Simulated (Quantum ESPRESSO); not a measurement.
## CrAgS2: which magnetic order is lowest

Aim: find out which collinear order of CrAgS2 costs least.

Calculated with Quantum ESPRESSO 7.5; LDA with U = 3.5 eV on Cr d (ortho-atomic projectors); plane waves with GBRV 1.5 LDA potentials, no spin-orbit coupling.

Report form: the programs' logs are mostly left out.

The database entry behind the starting cell differs from later determinations by our own check (c about 0.3 % short), so it need not match the best structure at ambient conditions.

## Step 1: Starting point

It takes space group R3m (No. 160, trigonal). The conventional cell has a = 3.497 Å, b = 3.497 Å, c = 20.481 Å, α = 90.00°, β = 90.00°, γ = 120.00°. Nearest to Cr lie 6 S at 2.39 to 2.45 Å. Nearest to Ag lie 4 S at 2.36 to 2.71 Å. Nearest to S lie 1 Ag at 2.36 Å and 3 Cr at 2.39 Å. Nearest to S lie 3 Cr at 2.45 Å and 3 Ag at 2.71 Å. Farther neighbours and most contacts between anions are not listed.

The cell comes from the Crystallography Open Database.

## Step 2: Start 1: ferro +

The signs are those of the starting moments on the seeded atoms, the atoms that are given a moment.

The input, pw.in:

```
&CONTROL
  calculation = 'scf'
  prefix = 'pwscf'
  outdir = './tmp'
  pseudo_dir = './pseudo'
  disk_io = 'nowf'
/
&SYSTEM
  ibrav = 0
  nat = 4
  ntyp = 3
  ecutwfc = 40
  ecutrho = 280
  nbnd = 33
  occupations = 'smearing'
  smearing = 'fd'
  degauss = 0.00367493
  nspin = 2
  starting_magnetization(1) = 0.2143
  starting_magnetization(2) = 0
  starting_magnetization(3) = 0
/
&ELECTRONS
  conv_thr = 8d-09
  electron_maxstep = 150
  mixing_beta = 0.3
/
ATOMIC_SPECIES
Cr     51.9961 cr_lda_v1.5.uspp.F.UPF
Ag    107.8682 ag_lda_v1.4.uspp.F.UPF
S      32.0600 s_lda_v1.4.uspp.F.UPF
CELL_PARAMETERS angstrom
   1.7487000000    1.0096124157    6.8270000000
  -1.7487000000    1.0096124157    6.8270000000
   0.0000000000   -2.0192248315    6.8270000000
ATOMIC_POSITIONS crystal
Cr      0.0000000000    0.0000000000    0.0000000000
Ag      0.1560000000    0.1560000000    0.1560000000
S       0.2713000000    0.2713000000    0.2713000000
S       0.7341000000    0.7341000000    0.7341000000
K_POINTS automatic
6 6 6 0 0 0
HUBBARD {ortho-atomic}
U Cr-3d 3.5000
```

Command:

```console
$ OMP_NUM_THREADS=1 mpirun -n 4 pw.x -nk 4 -in pw.in > pw.out
```

The job ended after 80 s (4 MPI ranks of Intel Xeon Platinum 8488C (Sapphire Rapids), shared host; peak memory 0.62 GiB; 5.3 min of CPU time).

Spin moment in the atom's sphere by atom:

| atom | spin moment in the atom's sphere (μB) |
| --- | --- |
| Cr1 | 2.92 |
| Ag2 | -0.02 |
| S3 | -0.13 |
| S4 | -0.09 |

Numbers from this step:

* smearing term TS: 2.99e-5 eV
* magnetization: 3 μB
* absolute magnetization: 3.642 μB
* final state: ferromagnetic

## Step 3: Run 2 (antiferro q=(0,0,1/2) +−)

The cell is doubled to 8 atoms to hold this order. The wavevector q is in fractions of the reciprocal vectors of the crystal's primitive cell, as the cells of these inputs are built from it; moments change sign between cells as cos(2π q·R).

The input, pw.in:

```
&CONTROL
  calculation = 'scf'
  prefix = 'pwscf'
  outdir = './tmp'
  pseudo_dir = './pseudo'
  disk_io = 'nowf'
/
&SYSTEM
  ibrav = 0
  nat = 8
  ntyp = 4
  ecutwfc = 40
  ecutrho = 280
  nbnd = 58
  occupations = 'smearing'
  smearing = 'fd'
  degauss = 0.00367493
  nspin = 2
  starting_magnetization(1) = 0.2143
  starting_magnetization(2) = -0.2143
  starting_magnetization(3) = 0
  starting_magnetization(4) = 0
/
&ELECTRONS
  conv_thr = 1.6d-08
  electron_maxstep = 150
  mixing_beta = 0.3
/
ATOMIC_SPECIES
Cr1    51.9961 cr_lda_v1.5.uspp.F.UPF
Cr2    51.9961 cr_lda_v1.5.uspp.F.UPF
Ag    107.8682 ag_lda_v1.4.uspp.F.UPF
S      32.0600 s_lda_v1.4.uspp.F.UPF
CELL_PARAMETERS angstrom
   1.7487000000    1.0096124157    6.8270000000
  -1.7487000000    1.0096124157    6.8270000000
   0.0000000000   -4.0384496630   13.6540000000
ATOMIC_POSITIONS crystal
Cr1     0.0000000000    0.0000000000    0.0000000000
Cr2     0.0000000000    0.0000000000    0.5000000000
Ag      0.1560000000    0.1560000000    0.0780000000
Ag      0.1560000000    0.1560000000    0.5780000000
S       0.2713000000    0.2713000000    0.1356500000
S       0.2713000000    0.2713000000    0.6356500000
S       0.7341000000    0.7341000000    0.3670500000
S       0.7341000000    0.7341000000    0.8670500000
K_POINTS automatic
6 6 3 0 0 0
HUBBARD {ortho-atomic}
U Cr1-3d 3.5000
U Cr2-3d 3.5000
```

Elapsed: 6.2 min, on 4 MPI ranks; peak memory 1.2 GiB; 25 min of CPU time.

Spin moment in the atom's sphere by atom:

| atom | spin moment in the atom's sphere (μB) |
| --- | --- |
| Cr1 | 2.87 |
| Cr2 | -2.87 |
| Ag3 | 0.00 |
| Ag4 | 0.00 |
| S5 | -0.04 |
| S6 | 0.04 |
| S7 | 0.03 |
| S8 | -0.03 |

Read from the output:

* smearing term TS: 1.39e-5 eV
* magnetization: 0 μB
* absolute magnetization: 7.044 μB
* final state: antiferromagnetic

## Step 4: Energies of the orders

An order is kept where moments of 0.15 μB or more survive with the typed signs; meshes match where a doubled cell samples the same k points as the first cell.

Orders:

| start | final state | typed order kept | energy over the lowest (meV a seeded atom) | largest site moment (μB) | net moment (μB a cell of the first run) | mesh matched | CPU time (s) |
| --- | --- | --- | --- | --- | --- | --- | --- |
| ferro + | ferromagnetic | yes | 0 | 2.918 | 3 | yes | 318.9 |
| antiferro q=(0,0,1/2) +- | antiferromagnetic | yes | 37.46 | 2.871 | 0 | yes | 1476 |

## Step 5: The lowest state again, with its states saved

The input, pw.in:

```
&CONTROL
  calculation = 'scf'
  prefix = 'pwscf'
  outdir = './tmp'
  pseudo_dir = './pseudo'
  disk_io = 'low'
/
&SYSTEM
  ibrav = 0
  celldm(1) = 8
  nat = 4
  ntyp = 3
  ecutwfc = 40
  ecutrho = 280
  nbnd = 37
  occupations = 'smearing'
  smearing = 'fd'
  degauss = 0.00367493
  nspin = 2
  starting_magnetization(1) = 0.2143
  starting_magnetization(2) = 0
  starting_magnetization(3) = 0
/
&ELECTRONS
  conv_thr = 8d-09
  electron_maxstep = 150
  mixing_beta = 0.3
/
ATOMIC_SPECIES
Cr     51.9961 cr_lda_v1.5.uspp.F.UPF
Ag    107.8682 ag_lda_v1.4.uspp.F.UPF
S      32.0600 s_lda_v1.4.uspp.F.UPF
CELL_PARAMETERS alat
   0.4130705092666    0.2384863697119    1.6126450316025
  -0.4130705092666    0.2384863697119    1.6126450316025
   0.0000000000000   -0.4769727394473    1.6126450316025
ATOMIC_POSITIONS crystal
Cr      0.0000000000    0.0000000000    0.0000000000
Ag      0.1560000000    0.1560000000    0.1560000000
S       0.2713000000    0.2713000000    0.2713000000
S       0.7341000000    0.7341000000    0.7341000000
K_POINTS automatic
6 6 6 0 0 0
HUBBARD {ortho-atomic}
U Cr-3d 3.5000
```

Wall time 87 s (4 MPI ranks); peak memory 0.63 GiB.

Read from the output:

```
smearing term TS       : 2.99e-5 eV
magnetization          : 3 μB
absolute magnetization : 3.642 μB
final state            : ferromagnetic
largest moment         : 2.918 μB
```

## Step 6: Another way to count moments

projwfc.x projects the saved states on orthogonalised atomic orbitals of the pseudopotential files.

The job ended after 2.4 s (4 MPI ranks; peak memory 0.41 GiB).

| atom | moment in the sphere (μB) | Löwdin moment (μB) | Löwdin charge (e) |
| --- | --- | --- | --- |
| Cr1 | 2.918 | 3.362 | 12.922 |
| Ag2 | -0.019 | -0.011 | 19.334 |
| S3 | -0.131 | -0.237 | 6.287 |
| S4 | -0.094 | -0.162 | 6.258 |

## Step 7: Occupations of the corrected shells in the lowest state

Occupations of the Hubbard shells:

| block | type | shell | spin | electrons | occupation numbers |
| --- | --- | --- | --- | --- | --- |
| 1 | Cr | 3d | up | 3.873 | 0.477 0.477 0.973 0.973 0.973 |
| 1 | Cr | 3d | down | 0.5529 | 0.041 0.048 0.048 0.208 0.208 |

## Step 8: Outcome

| Quantity | Value |
| --- | --- |
| lowest state found | ferromagnetic (from ferro +) |
| largest site moment | 2.92 μB |
| next state with moments | antiferromagnetic, 37.5 meV a seeded atom higher |

What this shows: The largest moment reads 2.92 μB in the sphere and 3.36 μB by Löwdin projection; a site moment hangs on how space is shared out. Only these 2 starts were compared; other wavevectors, canted and longer-period orders were not.

[Logs and program files are shortened in this print: banners, set-up blocks, solver, clock and traceback lines can be left out without a mark of their own.]

[Logs are printed without paths, hosts, clocks, repeated set-up lines and the standing remarks that a program may print on its own settings, such as how far it seeks lower states.]

[Hosts, paths, dates, database ids (printed as entryN), source tags and the programs' standing remarks are cut or masked in the printed files.]

[Where a cell is said to come from a database of computed structures, the database is the Materials Project.]
